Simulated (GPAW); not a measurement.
# SrAlSiH (P3m1): changed settings of a GW run in GPAW

Aim: change inputs of a GW run on SrAlSiH (P3m1) and see what moves.

Calculated with GPAW 26.7.0; LDA and many-body steps on it, plane waves.

## (1) Starting point

The structure is trigonal, space group P3m1 (No. 156). Conventional cell: a = 4.229 Å, b = 4.229 Å, c = 4.965 Å, α = 90.00°, β = 90.00°, γ = 120.00°. Nearest to Sr lie 3 H at 2.50 Å and 3 Si at 3.29 Å. Nearest to Al lie 1 H at 1.75 Å and 3 Si at 2.49 Å. Si has 3 Al at 2.49 Å and 3 Sr at 3.29 Å and 3 H at 3.30 Å nearest. H has 1 Al at 1.75 Å and 3 Sr at 2.50 Å nearest. Farther neighbours are not listed.

Structure file:

```
Sr Al Si H
1.0
     4.22939    0.00000    0.00000
    -2.11470    3.66276    0.00000
     0.00000    0.00000    4.96478
Sr Al Si H
1 1 1 1
Direct
  0.00000 0.00000 0.00018
  0.66667 0.33333 0.46043
  0.33333 0.66667 0.55473
  0.66667 0.33333 0.10765
```

The cell and positions are those that the Materials Project relaxed with its own functionals (PBE, PBE+U or r2SCAN), kept fixed.

## (2) Base

This step: GPAW 26.7.0; G0W0 on LDA, plane waves, PAW.

Now the one-shot GW correction: screening in the RPA, then the self-energy of the levels asked for.

run.py

```python
import json
import numpy as np
from gpaw.mpi import world
from gpaw.response.g0w0 import G0W0

gw = G0W0('full.gpw',
    filename='gw',
    kpts=[0, 1, 2, 4],
    bands=(7, 11),
    ecut=39,
    nbands=42,
    integrate_gamma='WS',
    ppa=True)
gw.calculate()
res = {mode: {k: v for k, v in r.items() if k != 'sigma_eskwn'}
       for mode, r in gw.all_results.items()}

if world.rank == 0:
    with open('result.json', 'w') as f:
        json.dump(res, f, default=lambda x: x.tolist())
```

On the command line:

```console
mpirun -n 4 gpaw python run.py
```

Numbers of over 12 decimals in the logs are rounded to 6 here.

Log:

```text
Using integrator: PointIntegrator
FrequencyGridDescriptor(from 0.000+0.000j to 0.000+27.211j eV, 2 points)
Nonperiodic BCs:  [False False False]
Using integrator: PointIntegrator
FrequencyGridDescriptor(from 0.000+0.000j to 0.000+27.211j eV, 2 points)
Nonperiodic BCs:  [False False False]
  ___  _ _ _
 |   || | | |
 | | || | | |
 |__ ||_____|
 |___|

BZ k-points: Symmetries present (total): 6

  [... matrices ...]
18 k-points: 3 x 3 x 2 Monkhorst-Pack grid + [0.000000,0.000000,1/4]
6 k-points in the irreducible part of the Brillouin zone
       k-points in crystal coordinates                weights
   0:     0.00000000    0.00000000    0.00000000          1/18
   1:     0.00000000    0.00000000    0.50000000          1/18
   2:     0.33333333    0.00000000    0.00000000          6/18
   3:     0.33333333    0.00000000    0.50000000          6/18
   4:     0.33333333    0.33333333    0.00000000          2/18
   5:     0.33333333    0.33333333    0.50000000          2/18

Distributing spins, k-points and bands (1 x 4 x 4) over 4 processes
Number of blocks: 1

Quasi particle states:
k-points (IBZ indices): [0, 1, 2, 4]
Band range: (7, 11)
  [... matrices ...]
Computational parameters:
Plane wave cut-off: 39 eV
Number of bands: 42
Coulomb cutoff: None
Broadening: 0.1 eV

fxc modes: GW
Kernel: RPA
Using Godby-Needs plasmon-pole approximation:
  Fitting energy: i*E0, E0 = 1.000 Hartree
Summing all q:

Calculating screened Coulomb potential
No Coulomb truncation
FrequencyGridDescriptor(from 0.000+0.000j to 0.000+27.211j eV, 2 points)
Removing empty qpoint cache files...

Calculating chi0 body with:
    Ground state adapter containing:
    Number of spins: 1
    Number of kpoints: 18
    Number of irreducible kpoints: 6
    Number of completely occupied states: 9
    Number of partially occupied states: 9
    Occupied states memory: 2.373046875 M / cpu

    Linear response parametrization:
    q_c: [0.0, 0.0, 0.0]
    Number of frequency points: 2
    Planewave cutoff: 39.0
    Number of bands: 42
    Number of planewaves: 41
    Broadening (eta): 1e-06
    comm.size: 4
    kncomm.size: 4
    blockcomm.size: 1

    Memory estimate of potentially large arrays:
        chi0_wGG: 0.051300 M / cpu
Integrating chi0 body.

Symmetries of q_c:
    Direct symmetries (Uq -> q): 6
    Indirect symmetries (TUq -> q): 6
In total 12 allowed symmetries.

  [... matrices ...]
6 groups of equivalent kpoints. 66.666667% reduction.

Integral kind: response function
Integrating chi0 head and wings.

Symmetries of q_c:
    Direct symmetries (Uq -> q): 6
    Indirect symmetries (TUq -> q): 6
In total 12 allowed symmetries.

  [... matrices ...]
6 groups of equivalent kpoints. 66.666667% reduction.

Integral kind: response function wings

Calculating chi0 body with:
    Ground state adapter containing:
    Number of spins: 1
    Number of kpoints: 18
    Number of irreducible kpoints: 6
    Number of completely occupied states: 9
    Number of partially occupied states: 9
    Occupied states memory: 2.373046875 M / cpu

[... the further q-points ...]

Results:
f:      Occupation numbers
eps:     KS-eigenvalues [eV]
vxc:     KS vxc [eV]
exx:     Exact exchange [eV]
sigma:   Self-energies [eV]
dsigma:  Self-energy derivatives
Z:       Renormalization factors
qp:      QP-energies [eV]

k-point 0 (0): (0.000, 0.000, 0.000)                GW
band       f     eps     vxc     exx   sigma  dsigma       Z      qp
                                                                   GW
   7   1.000   4.435 -11.981 -13.369   1.708  -0.294   0.773   4.683
   8   1.000   4.435 -11.981 -13.369   1.708  -0.294   0.773   4.683
   9   0.000   6.546 -11.326  -6.942  -3.427  -0.280   0.782   7.294
  10   0.000   8.007 -10.823  -6.122  -3.676  -0.285   0.778   8.805

k-point 1 (1): (0.000, 0.000, 0.500)                GW
band       f     eps     vxc     exx   sigma  dsigma       Z      qp
                                                                   GW
   7   1.000   4.814 -12.299 -13.702   1.729  -0.294   0.773   5.066
   8   1.000   5.094 -11.377 -12.549   1.427  -0.283   0.780   5.292
[...]
k-point 2 (2): (0.333, 0.000, 0.000)                GW
band       f     eps     vxc     exx   sigma  dsigma       Z      qp
                                                                   GW
[...]
k-point 3 (4): (0.333, 0.333, 0.000)                GW
band       f     eps     vxc     exx   sigma  dsigma       Z      qp
                                                                   GW
[...]
8   1.000   4.367 -11.046 -12.015   1.301  -0.294   0.773   4.624
   9   0.000   6.094 -10.410  -6.477  -3.098  -0.264   0.791   6.754
  10   0.000   7.721 -10.325  -5.583  -3.774  -0.264   0.791   8.487
```

Run time: 6.3 s. Hardware: 4 MPI ranks of Arm Neoverse V2, shared host; peak memory 1.3 GiB; 25 s of CPU time.

Numbers from this step:

```yaml
g0w0_gap_on_the_mesh: 1.387 eV
least_direct_g0w0_gap_on_the_computed_points: 2.131 eV
z_at_the_valence_top: 0.7796
z_at_the_conduction_bottom: 0.7860
starting_gap_on_the_mesh: 0.9054 eV
k_of_the_valence_top: 0, 0, 0.5
k_of_the_conduction_bottom: 0.3333, 0, 0
```

The gap on the mesh goes from 0.91 eV to 1.39 eV, a correction of +0.48 eV.

## (3) Fit frequency of the plasmon pole

Edit run.py of step 2 so:

```diff
@@ -9,6 +9,7 @@
     bands=(7, 11),
-    ecut=39,
-    nbands=42,
+    ecut=52,
+    nbands=65,
     integrate_gamma='WS',
-    ppa=True)
+    ppa=True,
+    E0=15.0)
 gw.calculate()
```

On the command line:

```console
mpirun -n 4 gpaw python run.py
```

Log:

```text
Using integrator: PointIntegrator
FrequencyGridDescriptor(from 0.000+0.000j to 0.000+15.000j eV, 2 points)
Nonperiodic BCs:  [False False False]
Using integrator: PointIntegrator
FrequencyGridDescriptor(from 0.000+0.000j to 0.000+15.000j eV, 2 points)
Nonperiodic BCs:  [False False False]
  ___  _ _ _
 |   || | | |
 | | || | | |
 |__ ||_____|
 |___|

BZ k-points: Symmetries present (total): 6

  [... matrices ...]
18 k-points: 3 x 3 x 2 Monkhorst-Pack grid + [0.000000,0.000000,1/4]
6 k-points in the irreducible part of the Brillouin zone
       k-points in crystal coordinates                weights
   0:     0.00000000    0.00000000    0.00000000          1/18
   1:     0.00000000    0.00000000    0.50000000          1/18
   2:     0.33333333    0.00000000    0.00000000          6/18
   3:     0.33333333    0.00000000    0.50000000          6/18
   4:     0.33333333    0.33333333    0.00000000          2/18
   5:     0.33333333    0.33333333    0.50000000          2/18

Distributing spins, k-points and bands (1 x 4 x 4) over 4 processes
Number of blocks: 1

Quasi particle states:
k-points (IBZ indices): [0, 1, 2, 4]
Band range: (7, 11)
  [... matrices ...]
Computational parameters:
Plane wave cut-off: 52 eV
Number of bands: 65
Coulomb cutoff: None
Broadening: 0.1 eV

fxc modes: GW
Kernel: RPA
Using Godby-Needs plasmon-pole approximation:
  Fitting energy: i*E0, E0 = 0.551 Hartree
Summing all q:

Calculating screened Coulomb potential
No Coulomb truncation
FrequencyGridDescriptor(from 0.000+0.000j to 0.000+15.000j eV, 2 points)
Removing empty qpoint cache files...

Calculating chi0 body with:
    Ground state adapter containing:
    Number of spins: 1
    Number of kpoints: 18
    Number of irreducible kpoints: 6
    Number of completely occupied states: 9
[...]
In total 12 allowed symmetries.

  [... matrices ...]
6 groups of equivalent kpoints. 66.666667% reduction.

Integral kind: response function
Integrating chi0 head and wings.

Symmetries of q_c:
    Direct symmetries (Uq -> q): 6
    Indirect symmetries (TUq -> q): 6
In total 12 allowed symmetries.

  [... matrices ...]
6 groups of equivalent kpoints. 66.666667% reduction.

Integral kind: response function wings

Calculating chi0 body with:
    Ground state adapter containing:
    Number of spins: 1
    Number of kpoints: 18
    Number of irreducible kpoints: 6
    Number of completely occupied states: 9
    Number of partially occupied states: 9
    Occupied states memory: 2.373046875 M / cpu

[... the further q-points ...]

Results:
f:      Occupation numbers
eps:     KS-eigenvalues [eV]
vxc:     KS vxc [eV]
exx:     Exact exchange [eV]
sigma:   Self-energies [eV]
dsigma:  Self-energy derivatives
Z:       Renormalization factors
qp:      QP-energies [eV]

k-point 0 (0): (0.000, 0.000, 0.000)                GW
band       f     eps     vxc     exx   sigma  dsigma       Z      qp
                                                                   GW
   7   1.000   4.435 -11.981 -13.369   1.483  -0.324   0.755   4.507
   8   1.000   4.435 -11.981 -13.369   1.483  -0.324   0.755   4.507
   9   0.000   6.546 -11.326  -6.942  -3.614  -0.309   0.764   7.135
[...]
k-point 1 (1): (0.000, 0.000, 0.500)                GW
band       f     eps     vxc     exx   sigma  dsigma       Z      qp
                                                                   GW
[...]
k-point 2 (2): (0.333, 0.000, 0.000)                GW
band       f     eps     vxc     exx   sigma  dsigma       Z      qp
                                                                   GW
[...]
k-point 3 (4): (0.333, 0.333, 0.000)                GW
band       f     eps     vxc     exx   sigma  dsigma       Z      qp
                                                                   GW
[...]
9   0.000   6.094 -10.410  -6.477  -3.262  -0.290   0.775   6.614
  10   0.000   7.721 -10.325  -5.583  -3.936  -0.293   0.773   8.345
```

It took 8.4 s on 4 MPI ranks; peak memory 1.3 GiB.

Numbers from this step:

- G0W0 gap on the mesh: 1.424 eV
- least direct G0W0 gap on the computed points: 2.143 eV
- Z at the valence top: 0.7604
- Z at the conduction bottom: 0.7710
- starting gap on the mesh: 0.9054 eV
- k of the valence top: 0, 0, 0.5
- k of the conduction bottom: 0.3333, 0, 0

Against G0W0 in GPAW (3×3×2 mesh, 42 bands, screening to 39 eV, Godby-Needs plasmon pole), the gap moves by +0.037 eV.

## (4) Correction for sheets without truncation

Edit run.py of step 3 so:

```diff
@@ -11,5 +11,5 @@
     nbands=65,
-    integrate_gamma='WS',
+    integrate_gamma='sphere',
     ppa=True,
-    E0=15.0)
+    q0_correction=True)
 gw.calculate()
```

On the command line:

```console
mpirun -n 4 gpaw python run.py
```

Log:

```text
Using integrator: PointIntegrator
FrequencyGridDescriptor(from 0.000+0.000j to 0.000+27.211j eV, 2 points)
Nonperiodic BCs:  [False False False]
Using integrator: PointIntegrator
FrequencyGridDescriptor(from 0.000+0.000j to 0.000+27.211j eV, 2 points)
Nonperiodic BCs:  [False False False]

--- the script ended with ---
AssertionError
```

The job ended after 12 s (4 MPI ranks; peak memory 0.57 GiB).

The run stopped with an error after 12 s.

The fault put into this input: correction for sheets without truncation.

## (5) The runs together

Times are wall times on 4 MPI ranks of Arm Neoverse V2, shared host, good to a factor of about two.

| run | mesh | bands | screening cutoff (eV) | DFT gap (eV) | gap on the mesh (eV) | direct (eV) | time |
| --- | --- | --- | --- | --- | --- | --- | --- |
| base | 3×3×2 | 42 | 39 | 0.905 | 1.387 | 2.131 | 6.3 s |
| fit frequency of the plasmon pole | 3×3×2 | 65 | 52 | 0.905 | 1.424 | 2.143 | 8.4 s |

## (6) Results

```json
{
 "base": "1.387 eV",
 "fit frequency of the plasmon pole": "1.424 eV",
 "known limits": "not at the basis limit; no spin-orbit coupling; coarse k mesh"
}
```

In words: Fit frequency of the plasmon pole: +0.037 eV against base (keys changed: ecut_chi, nbands and E0; the shift is their joint effect). Bands and cutoff are finite, so the gap is not at the basis limit. The miss can reach some tenths of an eV and take either sign; the mesh is an error of its own. These stock PAW sets were not made for GW. A denser mesh or path gives a starting gap of 0.54 eV: the GW mesh misses a band edge, so its gaps are not the fundamental one. The 3×3×2 mesh is coarse for this cell, which bears on the long-range parts of exchange and screening. The many-body steps are scalar-relativistic: spin-orbit coupling is not in them.

[Paths, hosts, dates, memory and timing lines, banners, echoed tables and standing remarks are left out of the program output.]

[Logs are printed without paths, hosts, clocks, repeated set-up lines and the standing remarks that a program may print on its own settings, such as how far it seeks lower states.]

[Runs of the session that timed out or met a known fault of the program may be left out.]

[Hosts, paths, dates, database ids (printed as entryN), source tags and the programs' standing remarks are cut or masked in the printed files.]
